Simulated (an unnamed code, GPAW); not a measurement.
# Bands by layer and vacuum level of the (110) face of zinc-blende SiC (16-atom slab)

How far below the vacuum do the levels of the (110) face of zinc-blende SiC (16-atom slab) lie, and where along the normal do they sit?

Main program and level: the unnamed code and GPAW 26.7.0; DFT, PBE, plane-wave PAW, default files, scalar-relativistic, in the first sound run; inputs show where later runs differ.

**1. The structure**

The structure is cubic, space group F-43m (No. 216). The conventional cell has a = 4.358 Å, b = 4.358 Å, c = 4.358 Å, α = 90.00°, β = 90.00°, γ = 90.00°. Nearest to Si lie 4 C at 1.89 Å. C has 4 Si at 1.89 Å nearest. Farther neighbours are not listed.

As a file:

```cif
data_structure
_symmetry_space_group_name_H-M 'F-43m'
_symmetry_Int_Tables_number 216
_cell_length_a 4.3580
_cell_length_b 4.3580
_cell_length_c 4.3580
_cell_angle_alpha 90.000
_cell_angle_beta 90.000
_cell_angle_gamma 90.000
_cell_volume 82.77
loop_
_atom_site_label
_atom_site_type_symbol
_atom_site_symmetry_multiplicity
_atom_site_Wyckoff_symbol
_atom_site_fract_x
_atom_site_fract_y
_atom_site_fract_z
_atom_site_occupancy
Si1 Si 4 a 0.00000 0.00000 0.00000 1
C1 C 4 c 0.25000 0.25000 0.25000 1
```

**2. The crystal that the slab is cut from**

The crystal itself, as given and without relaxation, is the reference for what the surface changes.

input.yaml reads:

```yaml
crystal:
  lattice:
    - [0.0, 2.179, 2.179]
    - [2.179, 0.0, 2.179]
    - [2.179, 2.179, 0.0]
  atoms:
    - { symbol: Si, position: [0.0, 0.0, 0.0] }
    - { symbol: C, position: [0.75, 0.75, 0.75] }
kpoints:
  mp_grid: { grid: [16, 16, 16] }
scf:
  occupations: { method: fermi_dirac, width: 0.05 }
  n_extra_bands: 12
hamiltonian:
  xc: pbe
  pseudopotentials: { kind: paw }
output:
  forces: true
  stress: true
  dos:
    projected: true
    de: 0.05
    e_range: [-30, 12]
    nscf_kmesh: { grid: [22, 22, 22] }
```

The run is started by

```sh
dft run input.yaml --threads 8 --pin off --max-ram 24576MiB --backend cpu --events-out ev --progress --plain --runs-dir out
```

Numbers of over 12 decimals in the logs are rounded to 6 here.

Log:

```text
scf.n_extra_bands = 12 over 4 filled bands (N_el = 8.0): the run solves 16 bands
Engine: dft, aarch64-unknown-linux-gnu
Pseudopotentials: kind: paw
Pseudopotential: Si, paw, valence charge 4, recommended cutoff 420 eV (normal), Si.paw
Pseudopotential: C, paw, valence charge 4, recommended cutoff 420 eV (normal), C.paw
Functional definition: PBE
  parameter kappa = 0.804
  parameter beta = 0.066725
  exchange = pbe_x(kappa = kappa, mu = beta*pi^2/3)
  correlation = pbe_c(beta = beta)
Crystal: 2 atoms, lattice volume = 20.692 Å³
Basis set: ecut = 420 eV, 411 PW (Γ), exchange–correlation on 48×48×48 points (8 copies of the dense FFT grid, shifted against one another)
Bands: 16, of which v1, the nominal top of the filled ones, is band 4 counted from 1 (3 counted from 0)
Symmetry: 24 space group operations
Space group: F-43m (ITA 216), of the structure as read, at distance tolerance 2.7e-5 Å
k-points: 145 of 4096 (time reversal used)
Non-local potential: Si, projectors of the file, l = 0: 2, l = 1: 2, l = 2: 2
Non-local potential: C, projectors of the file, l = 0: 2, l = 1: 2, l = 2: 1
PAW form: soft (Blöchl's): semilocal exchange-correlation on the pseudo side does not see the compensation charge
PAW one-centre angular grid: Si, 110 points (default); XC on 64 Gauss nodes
PAW one-centre angular grid: C, 110 points (default); XC on 64 Gauss nodes
Initial density: superposition of atomic densities (neutral atoms: chi_scale 0, normalization atom), corrected by the library's trained network
Initial wavefunctions: pseudopotential atomic-orbital guess
Functional: x = pbe(κ = 0.804, μ = 0.219515), c = pbe(β = 0.066725)
SCF iter   1: F=—  HF=-887.157230 eV  |F-HF|=—  |Δ(HF+E_count)|=         —  Δρ=2.27e-3  dr2=1.09e-3  ethr=1.77e-3  ⟨swp⟩=5.4  Hψ=14290  notcnv=0  defer=438
preconditioner: auto → none  [insulator: Δε(μ)=1.336 eV  Ē_g=23.229 eV  σ=0.050 eV  W_gap=1.00  n_scr=0 (ndim 8)  ℏωp=23.1 eV  f_vac=0.000  D(μ)=0.00/eV (n_scr^D=0)  ε∞_Penn≈2.0]
SCF iter   2: F=—  HF=-887.157102 eV  |F-HF|=—  |Δ(HF+E_count)|=   1.28e-4  Δρ=8.51e-4  dr2=1.35e-4  ethr=1.36e-5  ⟨swp⟩=1.3  Hψ=3557  notcnv=0  defer=664
SCF iter   3: F=—  HF=-887.157125 eV  |F-HF|=—  |Δ(HF+E_count)|=   2.25e-5  Δρ=1.45e-4  dr2=3.41e-6  ethr=1.69e-6  ⟨swp⟩=2.1  Hψ=1954  notcnv=0  defer=664
SCF iter   4: F=—  HF=-887.157131 eV  |F-HF|=—  |Δ(HF+E_count)|=   5.93e-6  Δρ=1.53e-5  dr2=3.75e-8  ethr=4.26e-8  ⟨swp⟩=2.5  Hψ=1937  notcnv=0  defer=664
iter 5 did not close the SCF: its close was put off for the readings that it lacked (scf_convergence_deferred on its scf_iter line)
SCF iter   5: F=-887.157131 eV  HF=-887.157131 eV  |F-HF|=9.87e-10  |Δ(HF+E_count)|=   8.39e-9  Δρ=2.84e-6  dr2=1.77e-9  ethr=4.69e-10  ⟨swp⟩=2.2  Hψ=1982  notcnv=0  defer=664
SCF iter   6: F=-887.157131 eV  HF=-887.157131 eV  |F-HF|=4.98e-11  |Δ(HF+E_count)|=  2.58e-10  Δρ=5.87e-7  dr2=8.03e-11  ethr=2.21e-11  ⟨swp⟩=6.5  Hψ=11541  notcnv=0
SCF 1 converged in 6 iterations: F = -887.157131 eV  dr2 = 8.03e-11
  greatest PAW one-centre occupation: 0.645 electrons in one spin orbital (limit 2), on the C atom at site 1 (counted from 0), in its partial waves of l = 0
NSCF: frozen V_eff on 328 k-points
SCF converged after 6 iterations
Free energy (F): -887.157131 eV
Harris-Foulkes:  -887.157131 eV  (|F-HF|=4.98e-11)
Internal energy: -887.157131 eV  (E = F + TS)
E sigma→0 (E₀):  -887.157131 eV
Fermi energy:    10.205239 eV
--- Per-component energies (eV) ---
  E_band       = 28.693503
  E_kinetic    = 135.722031
  E_local      = -104.406770  (includes V_loc(G=0)·N_el)
  E_nonlocal   = 51.849551
  E_hartree    = 32.056292
  E_xc         = -105.503178
  E_vxc        = -109.369778  (∫ρ·V_xc dr)
  E_paw        = -612.091287  (= ΣΔE_a)
  E_vpaw       = -9.214049  (= ΣTr[D̂ρ^β])
  E_aug_tail   = 0.000011  (compensation charges beyond the density's cutoff)
  E_ewald      = -284.783780
  E_smearing   = -0.000000  (= −TS)
  E_closure    = 0.000000  (closes the sum)
  Σ components = -887.157131   (vs F -887.157131, Δ=0.00e0)
--- Forces (eV/Å), atoms counted from 1 ---
  atom   1  Si    -0.00000000     0.00000000    -0.00000000
  atom   2  C      0.00000000    -0.00000000    -0.00000000
  max |Σ_I F_I| component: 1.48e-16 eV/Å
--- Stress (GPa, compression-positive) ---
        3.267570       0.000000      -0.000000
       -0.000000       3.267570       0.000000
        0.000000       0.000000       3.267570
  P = ⅓ Tr σ = 3.2676 GPa (32.676 kbar)
--- Band table (eV; the first three rows and the last of 145) ---
  k-point 0: bands = [-5.9244, 9.4794, 9.4794, 9.4794, 15.6931, 16.7892, 16.7892, 16.7892, ... 8 higher]
  k-point 1: bands = [-5.8479, 9.0538, 9.4249, 9.4249, 15.8696, 16.8477, 16.8918, 16.8918, ... 8 higher]
  k-point 2: bands = [-5.6196, 7.9958, 9.2787, 9.2787, 15.9413, 17.1400, 17.1400, 17.3070, ... 8 higher]
  k-point 144: bands = [-0.6749, 2.4568, 4.4927, 4.7950, 14.6876, 18.9171, 18.9349, 19.2510, ... 8 higher]
```

The job ended after 1.6 s (8 threads of Arm Neoverse V2, shared host; peak memory 0.35 GiB).

In the SCF lines HF is the Harris–Foulkes energy and dr2 the Hartree energy of the density residual, in eV; the loop may stop once dr2 is under the threshold and the program's other checks hold. Hψ counts applications of the Hamiltonian.

Numbers from this step:

- free energy: -887.1571 eV
- Fermi energy: 10.21 eV
- symmetry operations: 24
- pressure: 3.268 GPa
- gap on the k-mesh: 1.360 eV
- zero of energy: valence-band maximum
- share of occupied states in no projected shell: 0.0089 of the occupied states in the window

The DOS has structure finer than the step of the table below, so its rows give means over 2 eV, whole bins alone (the curve runs from -16.9 to 12.7 eV). Peaks (eV: height): total -7.2: 1.34, -3.1: 1.14, 7.6: 2.06, 11.0: 1.26; C 2p -7.2: 0.674, -1.2: 0.801, 5.1: 0.311, 11.0: 0.283; Si 3p -10.4: 0.284, -3.1: 0.350, 5.1: 0.420, 7.6: 0.821; C 2s -10.4: 0.448, -7.0: 0.0764, 5.7: 0.154, 7.6: 0.238; Si 3s -7.2: 0.414, 5.7: 0.184, 7.6: 0.319, 11.0: 0.160.

DOS against E, zero at the valence-band maximum; means over each step; values in states/eV/cell:

```tsv
E (eV)	total	C 2p	Si 3p	C 2s	Si 3s
-14	0.236	0.0167	0.0587	0.0846	0.0742
-12	0.517	0.0351	0.150	0.228	0.101
-10	0.232	0.00663	0.0806	0.128	0.0153
-8	0.416	0.206	0.0774	0.0192	0.111
-6	0.490	0.245	0.111	0.0561	0.0744
-4	0.806	0.471	0.243	0.0378	0.0472
-2	1.05	0.735	0.266	0.0173	0.0214
0	0.234	0.193	0.0314	0.00164	0.00140
2	0.0875	0.00779	0.0418	0.0214	0.00193
4	0.429	0.0834	0.180	0.0491	0.0262
6	0.697	0.123	0.231	0.0717	0.112
8	1.24	0.189	0.503	0.108	0.159
10	0.978	0.212	0.351	0.0536	0.117
```

Recipe: projected DOS times atomic cross section and asymmetry factor (unpolarised light, 54.7° from the beam), occupied states only, Fermi edge at 77 K, a Lorentzian width of 0.05 eV growing by 0 eV per eV of binding energy, and a resolution of 0.3 eV. Curves are cut 10 eV under the photon energy, above any shell that the free atom's threshold puts out of reach, or at the lower edge of the window: 11.2 eV at 21.2 eV, 16.9 eV at 40.8 eV, 16.9 eV at 1253.6 eV, 16.9 eV at 1486.7 eV and 16.9 eV at 5950 eV. Matrix elements of the solid and inelastic losses aren't modelled, nor non-dipole terms, which matter above 3 keV.

Share of each shell in the spectrum's area (%), by photon energy:

```tsv
shell	21.2 eV	40.8 eV	1253.6 eV	1486.7 eV	5950 eV
Si 3s	0.7	4.1	42.5	45.5	66.3
Si 3p	2.3	6.8	18.4	16.9	6.8
C 2s	3.1	14.9	34.9	34.1	26.2
C 2p	94.0	74.2	4.2	3.5	0.7
```

At this lattice the functional leaves a pressure of 3.3 GPa, which widens the bands against the functional's own equilibrium.

**3. Relaxation**

System of this step: SiC. The cell holds 16 atoms: 8 C and 8 Si. Cell: a = 4.358 Å, b = 3.082 Å, c = 23.785 Å, α = 90.0°, β = 90.0°, γ = 90.0°. It derives from SiC. How the cell was made: stoichiometric; both faces alike. Regions: L1, 2 atoms (1 Si and 1 C); L2, 2 atoms (1 Si and 1 C); L3, 2 atoms (1 Si and 1 C); mid, 4 atoms (2 C and 2 Si); rest, 6 atoms (3 C and 3 Si). Vacuum lies along c.

Levels and vacuum steps follow bond lengths, so the atoms are relaxed first. 4 atoms are held to stand for the bulk.

input.yaml reads:

```yaml
crystal:
  lattice:
    - [4.358, 0.0, 0.0]
    - [0.0, 3.0815713524, 0.0]
    - [0.0, 0.0, 23.7854997334]
  atoms:
    - { symbol: C, position: [0.75, 0.5, 0.726724262] }
    - { symbol: Si, position: [1.0, 0.0, 0.726724262] }
    - { symbol: C, position: [0.25, 0.0, 0.661945901] }
    - { symbol: Si, position: [0.5, 0.5, 0.661945901] }
    - { symbol: C, position: [0.75, 0.5, 0.597167541] }
    - { symbol: Si, position: [1.0, 0.0, 0.597167541] }
    - { symbol: C, position: [0.25, 0.0, 0.53238918] }
    - { symbol: Si, position: [0.5, 0.5, 0.53238918] }
    - { symbol: Si, position: [1.0, 0.0, 0.46761082] }
    - { symbol: C, position: [0.75, 0.5, 0.46761082] }
    - { symbol: C, position: [0.25, 0.0, 0.402832459] }
    - { symbol: Si, position: [0.5, 0.5, 0.402832459] }
    - { symbol: C, position: [0.75, 0.5, 0.338054099] }
    - { symbol: Si, position: [1.0, 0.0, 0.338054099] }
    - { symbol: C, position: [0.25, 0.0, 0.273275738] }
    - { symbol: Si, position: [0.5, 0.5, 0.273275738] }
kpoints:
  mp_grid: { grid: [8, 10, 1] }
scf:
  occupations: { method: fermi_dirac, width: 0.05 }
  n_extra_bands: 13
hamiltonian:
  xc: pbe
  pseudopotentials: { kind: paw }
output:
  forces: true
  write_potential: true
  volumetric_format: []
relax:
  f_tol: 0.03
  max_steps: 45
  constraints: [{ sites: [6, 7, 8, 9] }]
```

Log:

```text
[...]
Crystal: 16 atoms, lattice volume = 319.427 Å³
Basis set: ecut = 420 eV, 6211 PW (Γ), exchange–correlation on 60×48×320 points (8 copies of the dense FFT grid, shifted against one another)
Bands: 45, of which v1, the nominal top of the filled ones, is band 32 counted from 1 (31 counted from 0)
Symmetry: 4 space group operations
[...]
k-points: 30 of 80 (time reversal used)
[...]
SCF iter   1: F=—  HF=-7091.139488 eV  |F-HF|=—  |Δ(HF+E_count)|=         —  Δρ=5.68e-3  dr2=2.77e-1  ethr=1.77e-3  ⟨swp⟩=11.0  Hψ=8688  notcnv=0  defer=73
[...]
SCF iter   6: F=-7091.096447 eV  HF=-7091.096444 eV  |F-HF|=2.62e-6  |Δ(HF+E_count)|=   1.03e-5  Δρ=4.63e-5  dr2=7.61e-6  ethr=3.52e-8  ⟨swp⟩=13.9  Hψ=14603  notcnv=0
SCF 1 converged in 6 iterations: F = -7091.096447 eV  dr2 = 7.61e-6
[...]
relax step   1: F+E_penalty+E_count = -7091.09644663 eV  Δ(F+E_penalty+E_count) = +0.000e0 eV  max|allowed force component| = 2.850e0 eV/Å  Δτ_max = 0.0000 Å  (6 SCF iters, dr2 threshold 2.25e-5 eV, accepted)
[...]
iter 1 solved again at ethr=6.49e-4 eV; its pass at ethr=3.10e-3 eV (dr2=4.15e-1 eV) is discarded
[...]
SCF iter   6: F=-7092.016019 eV  HF=-7092.016022 eV  |F-HF|=2.30e-6  |Δ(HF+E_count)|=   2.42e-5  Δρ=3.81e-5  dr2=9.19e-6  ethr=1.48e-7  ⟨swp⟩=14.0  Hψ=14135  notcnv=0
SCF 2 converged in 6 iterations: F = -7092.016019 eV  dr2 = 9.19e-6
[...]
relax step   2: F+E_penalty+E_count = -7092.01601926 eV  Δ(F+E_penalty+E_count) = -9.196e-1 eV  max|allowed force component| = 1.532e0 eV/Å  Δτ_max = 0.1928 Å  (6 SCF iters, dr2 threshold 1.00e-4 eV, accepted)
[...]
SCF iter   6: F=-7092.307825 eV  HF=-7092.307826 eV  |F-HF|=2.16e-7  |Δ(HF+E_count)|=   7.90e-6  Δρ=3.74e-5  dr2=6.77e-6  ethr=1.56e-7  ⟨swp⟩=12.1  Hψ=13553  notcnv=0
SCF 3 converged in 6 iterations: F = -7092.307825 eV  dr2 = 6.77e-6
[...]
relax step   3: F+E_penalty+E_count = -7092.30782547 eV  Δ(F+E_penalty+E_count) = -2.918e-1 eV  max|allowed force component| = 6.073e-1 eV/Å  Δτ_max = 0.1472 Å  (6 SCF iters, dr2 threshold 1.00e-4 eV, accepted)
[...]
relax step   4: F+E_penalty+E_count = -7092.33609911 eV  Δ(F+E_penalty+E_count) = -2.827e-2 eV  max|allowed force component| = 9.954e-2 eV/Å  Δτ_max = 0.0450 Å  (5 SCF iters, dr2 threshold 5.79e-5 eV, accepted)
SCF iter   1: F=—  HF=-7092.339218 eV  |F-HF|=—  |Δ(HF+E_count)|=         —  Δρ=1.22e-3  dr2=5.50e-3  ethr=6.70e-5  ⟨swp⟩=2.9  Hψ=3072  notcnv=0  defer=210
[...]
SCF iter   7: F=-7092.337331 eV  HF=-7092.337331 eV  |F-HF|=8.91e-11  |Δ(HF+E_count)|=   9.81e-9  Δρ=1.69e-6  dr2=1.30e-8  ethr=1.56e-10  ⟨swp⟩=11.0  Hψ=9632  notcnv=0
SCF 5 converged in 7 iterations: F = -7092.337331 eV  dr2 = 1.30e-8
relax step   5: F+E_penalty+E_count = -7092.33733149 eV  Δ(F+E_penalty+E_count) = -1.232e-3 eV  max|allowed force component| = 2.416e-2 eV/Å  Δτ_max = 0.0132 Å  (7 SCF iters, accepted)
NSCF: frozen V_eff on 30 k-points
the band table was solved once a step of the walk had ended and its energy, with any forces and stress, was formed, with the checks that follow a solve (10209 applications of the Hamiltonian). They found nothing against the state; the energy, forces and stress were not computed again (output.eigenvalues in the input reference)
WARN: The output density's exchange-correlation potential varies sharply where the density is thin. Do not read a vacuum level from v_tot or v_xc, or from such a field of the output density. On a cell that repeats whose density bears no net charge and no dipole along the vacuum's axis use v_es (v_loc + v_h of the components); under efield.dipole_correction with no amplitude use v_es + v_field, which holds any externa [...]
SCF converged after 7 iterations
Free energy (F): -7092.337331 eV
[...]
Internal energy: -7092.336182 eV  (E = F + TS)
E sigma→0 (E₀):  -7092.336757 eV
Entropy (-TS):   -0.001149 eV (-0.072 meV/atom)
Fermi energy:    2.697009 eV
[...]
--- Forces (eV/Å), atoms counted from 1 ---
  atom   1  C      0.02415809     0.00000000     0.01273882
  atom   2  Si     0.00510511     0.00000000    -0.00606648
  atom   3  C     -0.00179625     0.00000000     0.01184441
  atom   4  Si    -0.01635086     0.00000000    -0.00702101
  atom   5  C     -0.00836195    -0.00000000    -0.00241980
  atom   6  Si     0.00400330     0.00000000    -0.00348539
  atom   7  C     -0.01104538     0.00000000     0.11535357
  atom   8  Si     0.00430464     0.00000000     0.17828605
  atom   9  Si     0.00430464     0.00000000    -0.17828605
  atom  10  C     -0.01104538     0.00000000    -0.11535357
  atom  11  C     -0.00836195    -0.00000000     0.00241980
  atom  12  Si     0.00400330     0.00000000     0.00348539
  atom  13  C     -0.00179625     0.00000000    -0.01184441
  atom  14  Si    -0.01635086     0.00000000     0.00702101
  atom  15  C      0.02415809     0.00000000    -0.01273882
  atom  16  Si     0.00510511     0.00000000     0.00606648
  max |Σ_I F_I| component: 3.34e-5 eV/Å
--- Band table (eV; the first three rows and the last of 30) ---
  k-point 0: bands = [... 28 lower, 1.7879, 1.9505, 2.0264, 2.2113, 3.8287, 4.5537, 5.3904, 5.5072, ... 9 higher]
  k-point 1: bands = [... 28 lower, 1.3124, 1.3602, 1.9994, 2.0845, 4.4160, 5.1150, 5.5744, 5.6073, ... 9 higher]
  k-point 2: bands = [... 28 lower, 0.7090, 1.0044, 1.8413, 1.8595, 4.9800, 5.1062, 5.8382, 6.1219, ... 9 higher]
  k-point 29: bands = [... 28 lower, 0.7297, 0.7297, 2.4634, 2.4634, 4.1855, 4.1855, 6.9662, 6.9662, ... 9 higher]
--- Relaxed structure (5 steps of the walk, 5 accepted, 0 SCFs on fresh bases) ---
  F+E_penalty+E_count = -7092.33733149 eV   max|allowed force component| = 2.416e-2 eV/Å
  atoms:
    - { symbol: C, position: [0.753748, 0.5, 0.727963] }
    - { symbol: Si, position: [0.950487, 0, 0.717563] }
    - { symbol: C, position: [0.255192, 0, 0.663335] }
    - { symbol: Si, position: [0.500554, 0.5, 0.665010] }
    - { symbol: C, position: [0.746822, 0.5, 0.597700] }
    - { symbol: Si, position: [0.997720, 0, 0.597107] }
    - { symbol: C, position: [0.25, 0.0, 0.532389] }
    - { symbol: Si, position: [0.5, 0.5, 0.532389] }
    - { symbol: Si, position: [1.0, 0.0, 0.467611] }
    - { symbol: C, position: [0.75, 0.5, 0.467611] }
    - { symbol: C, position: [0.246822, 0.0, 0.402300] }
    - { symbol: Si, position: [0.497720, 0.5, 0.402893] }
    - { symbol: C, position: [0.755192, 0.5, 0.336665] }
    - { symbol: Si, position: [1.000554, 0, 0.334990] }
    - { symbol: C, position: [0.253748, 0, 0.272037] }
    - { symbol: Si, position: [0.450487, 0.5, 0.282437] }
```

It took 26 s on 8 threads; peak memory 1 GiB; 3.4 min of CPU time.

Step by step:

```tsv
step	energy less that of the first step (eV)	largest force component (eV/Å)
1	0.0000	2.8503
2	-0.9196	1.5322
3	-1.2114	0.6073
4	-1.2397	0.0995
5	-1.2409	0.0242
```

The run keeps the 4 symmetry operations that it works with, so distortions that break them were not tested.

The atoms that moved most (Å):

```tsv
atom	dx	dy	dz	length
Si16	-0.216	0.000	0.218	0.307
Si2	-0.216	0.000	-0.218	0.307
Si4	0.002	0.000	0.073	0.073
Si14	0.002	0.000	-0.073	0.073
C3	0.023	0.000	0.033	0.040
C13	0.023	0.000	-0.033	0.040
C1	0.016	0.000	0.029	0.034
C15	0.016	0.000	-0.029	0.034
```

Numbers from this step:

```yaml
free_energy: -7092.3373 eV
energy_at_zero_smearing: -7092.3368 eV
smearing_term_ts: 0.001149 eV
fermi_energy: 2.697 eV
symmetry_operations: 4
gap_on_the_k_mesh: 0.3916 eV
ionisation_potential_upper_face: 5.544 eV
upper_vacuum_level_less_the_lowest_empty_level_kohn_sham_affinity: 5.152 eV
ionisation_potential_lower_face: 5.544 eV
```

The relaxation ends 78 meV an atom lower, with a largest force component of 0.024 eV/Å on the free atoms.

(Continued in part 2 of 3.)

[Logs are printed without paths, hosts, clocks, repeated set-up lines and the standing remarks that a program may print on its own settings, such as how far it seeks lower states.]

[Hosts, paths, dates, database ids (printed as entryN), source tags and the programs' standing remarks are cut or masked in the printed files.]

[Maps of the electrostatic potential energy from the unnamed code leave out the sawtooth potential of an applied field or a dipole correction, so their vacuum need not be flat; work functions include it.]
